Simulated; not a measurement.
## BaZrO3 (Pm-3m): top mode with the field, highest of q along x, y and z against volume, fitted and tested on a withheld row

System: BaZrO3 (Pm-3m), 3 O, 1 Zr and 1 Ba in the cell. From the study “BaZrO3 (Pm-3m): zone-centre modes under pressure”.

Method: DFT PBE, scalar-relativistic, plane waves, PAW; PAW set soft_1. Settings shared by all rows: cutoff 420 eV. These are harmonic frequencies at zero temperature: anharmonic shifts, linewidths and thermal expansion are left out. Spin-orbit coupling is left out, which can matter for the heavy elements here. Only the zone centre was solved, so an instability at another wavevector cannot show here.

Each row is one cell with its response, relaxed at fixed volume as far as symmetry leaves anything free; energies are extrapolated to zero smearing, and E0 is that at rest; shape and atoms are relaxed in each cell where symmetry leaves them free.

Results; the value marked ? is withheld:

```
volume (Å³/atom)  top mode with the field, highest of q along x, y and z (cm⁻¹)
          13.597                                                              ?
          13.899                                                          763.1
          14.201                                                          736.3
          14.503                                                          710.4
          14.805                                                          685.5
          14.956                                                          673.4
          15.107                                                          661.6
           15.41                                                          638.6
          15.712                                                          616.4
          16.014                                                          595.1
```

Q: Fit the rows given and predict the top mode with the field, highest of q along x, y and z at volume = 13.597 Å³/atom.

**Law.** A mode with a constant Grüneisen parameter γ obeys ln ω = const − γ ln V, a straight line in u = ln(V/14.956). In symbols, ln ω = c0 + c1 u, with top mode with the field, highest of q along x, y and z in cm⁻¹.

**Fit.** Least squares on 9 rows: the means are -9.3200e-4 for u and 6.51264 for ln ω; the sums about the means are Sxx = 0.0171954 and Sxy = -0.0301874. So c1 = Sxy/Sxx = -1.7556 and c0 = 6.51264 − c1 × (-9.3200e-4) = 6.511.

```
volume (Å³/atom)          u    ln ω  computed     fit  computed − fit
          13.899  -0.073296  6.6374     763.1  764.85           -1.75
          14.201    -0.0518  6.6016     736.3  736.52           -0.22
          14.503  -0.030757  6.5658     710.4  709.81            0.59
          14.805  -0.010148  6.5301     685.5  684.59            0.91
          14.956          0  6.5123     673.4  672.50            0.90
          15.107   0.010046  6.4947     661.6  660.74            0.86
           15.41   0.029904  6.4593     638.6  638.10            0.50
          15.712   0.049312  6.4239     616.4  616.73           -0.33
          16.014   0.068351  6.3887     595.1  596.45           -1.35
```

The slope gives γ = −c1 = 1.76: the frequency falls as the cell expands.

**Prediction.** At volume = 13.597 Å³/atom, u = -0.095263, the fit gives ln ω = 6.6782, so the law predicts 794.92 cm⁻¹. The computed value is 791.1 cm⁻¹, 3.82 below the prediction (0.5 % of it). The row lies beyond the fitted rows, so this is an extrapolation.

Measured cost of this study's runs, whether or not they are used above (PBE, BaZrO3, 5 atoms, cutoff 420 eV), all on 4 threads of Arm Neoverse V2, shared host:

| run | k-mesh | runs | wall time |
| --- | --- | --- | --- |
| cell relaxation | 6×6×6 | 1 | 4.3 s |
| cell relaxation | 8×8×8 | 1 | 2.2 s |
| DFPT phonons and Raman tensors | 8×8×8 | 1 | 2.1 min |
| SCF | 8×8×8 | 9 | 0.95 to 1.1 s each |
| DFPT phonons | 8×8×8 | 9 | 44 to 53 s each |

[Logs are printed without paths, hosts, clocks, repeated set-up lines and the standing remarks that a program may print on its own settings, such as how far it seeks lower states.]

[Hosts, paths, dates, database ids (printed as entryN), source tags and the programs' standing remarks are cut or masked in the printed files.]
